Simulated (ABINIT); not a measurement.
Related calculations, starting from SnS2 (Berndtite-2T).

The database entry behind the starting cell differs from later determinations by our own check (c about 0.5 % short), so it need not match the best structure at ambient conditions.

```xyz
3
Lattice="3.6390 0.0000 0.0000 -1.8195 3.1515 0.0000 0.0000 0.0000 5.8680" Properties=species:S:1:pos:R:3 pbc="T T T"
Sn    0.0000    0.0000    0.0000
S     0.0000    2.1010    1.4670
S     1.8195    1.0505    4.4010
```

The cell and positions come from the Crystallography Open Database and are kept as given unless a step says otherwise.

One G0W0 run on LDA (3×3×2 mesh, 160 bands, screening to 130.6 eV, Godby-Needs plasmon pole) corrected all points of the mesh. The rows give the lowest empty level at some of them and its correction, each set counted from its own valence top. Program: ABINIT 10.8.3.

```
              k point  LDA level (eV)  correction (eV)
(0.333, 0.000, 0.500)           1.729            1.055
(0.333, 0.000, 0.000)           1.965            1.063
(0.333, 0.333, 0.500)           2.942            1.093
(0.000, 0.000, 0.500)            2.95            1.141
```

**Question.** Fit the values against the LDA level by a straight line and predict the withheld point, (0.333, 0.333, 0.000) (LDA level = 1.847). How good is the prediction?

Least squares: the means are x = 2.397 and y = 1.088 eV; Σ(x − x̄)(y − ȳ) = 0.06466 and Σ(x − x̄)² = 1.236, so the slope is 0.05231.

correction: 0.962 +0.0523 x eV, with an r.m.s. residual of 0.017 eV. It predicts 1.059 eV; the run gave 1.029 eV, a miss of −0.030 eV, 27 % of the range of the series. The form is too simple for this series.

A rigid shift has slope zero. Here the lowest empty band is stretched by 5.2 %, and over these points the correction spans 0.11 eV.

Limits: not at the basis limit; no spin-orbit coupling; coarse k mesh.

Wall times in the study that this comes from, which may hold more runs than are used here (ABINIT, LDA, SnS2, 3 atoms, cutoff 38 Ha), all on 4 MPI ranks of Arm Neoverse V1, shared host:

| run | k-mesh | bands | screening cutoff | frequencies | wall time |
| --- | --- | --- | --- | --- | --- |
| SCF | 6×6×4 | – | – | – | 26 s |
| states at fixed density | 3×3×2 | 176 | – | – | 64 s |
| screening | 3×3×2 | 160 | 4.8 Ha | plasmon pole | 31 s |
| G0W0 self-energy | 3×3×2 | 160 | 4.8 Ha | plasmon pole | 69 s |

Each time is that of one step. Some steps read the files of earlier runs, which need not all be listed here.

[Paths, hosts, dates, memory and timing lines, banners, echoed tables and standing remarks are left out of the program output.]

[Logs are printed without paths, hosts, clocks, repeated set-up lines and the standing remarks that a program may print on its own settings, such as how far it seeks lower states.]

[Runs of the session that timed out or met a known fault of the program may be left out.]

[Hosts, paths, dates, database ids (printed as entryN), source tags and the programs' standing remarks are cut or masked in the printed files.]

[G0W0 gaps are taken among the corrected bands and points alone; a level outside them can change the order at an edge.]

[Where the unnamed code stands beside ABINIT at settings called matched, ABINIT's density can come from a denser mesh and the files from another edition; pairs whose starting gaps differed by over 0.03 eV were left out, so agreement reads better than it is.]
